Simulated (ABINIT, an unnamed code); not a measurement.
Computed results, one entry a study.

```xyz
4
Lattice="3.999 0.000 0.000 0.000 3.999 0.000 0.000 0.000 3.999" Properties=species:S:1:pos:R:3 pbc="T T T" subject="ScGa3 (Pm-3m): zone-centre phonons" method="DFT LDA, scalar-relativistic, plane waves, PseudoDojo norm-conserving pseudopotentials" program="ABINIT 10.8.3" settings_of_one_run="cutoff 36 Ha, 8×8×8 k-mesh, nonlocal form spherical harmonics, Gaussian occupations, smearing width 0.01 Ha, q point (0, 0, 0), tolvrs 1.00e-10" notes="These are harmonic frequencies at zero temperature: anharmonic shifts and linewidths and thermal expansion are left out. In a metal the frequencies hang on the k mesh and the smearing, most of all near Kohn anomalies." space_group_after_relaxation="Pm-3m" volume_per_atom="16.0 Å³" highest_optical_zone_centre_mode_no_lo_to_term="263.1 cm⁻¹" lowest_optical_zone_centre_mode="137.1 cm⁻¹" imaginary_optical_modes_at_the_zone_centre_no_q_mesh_in_this_session="none"
Sc    0.000    0.000    0.000
Ga    0.000    1.999    1.999
Ga    1.999    0.000    1.999
Ga    1.999    1.999    0.000
```

Wall times in the study that this comes from, which may hold more runs than are used here (LDA, ScGa3, 4 atoms), on shared hosts:

| program | run | k-mesh | cutoff | hardware | wall time |
| --- | --- | --- | --- | --- | --- |
| unnamed code | SCF | 4×4×4 | 979.6 eV | 4 threads of Arm Neoverse V1 | 0.93 s |
| unnamed code | cell relaxation | 8×8×8 | 979.6 eV | 4 threads of Arm Neoverse V1 | 24 s |

Each time is that of one step. Some steps read the files of earlier runs, which need not all be listed here.

[Host names and launcher messages were left out of these logs when they were recorded.]

[Logs are printed without paths, hosts, clocks, repeated set-up lines and the standing remarks that a program may print on its own settings, such as how far it seeks lower states.]

[Hosts, paths, dates, database ids (printed as entryN), source tags and the programs' standing remarks are cut or masked in the printed files.]
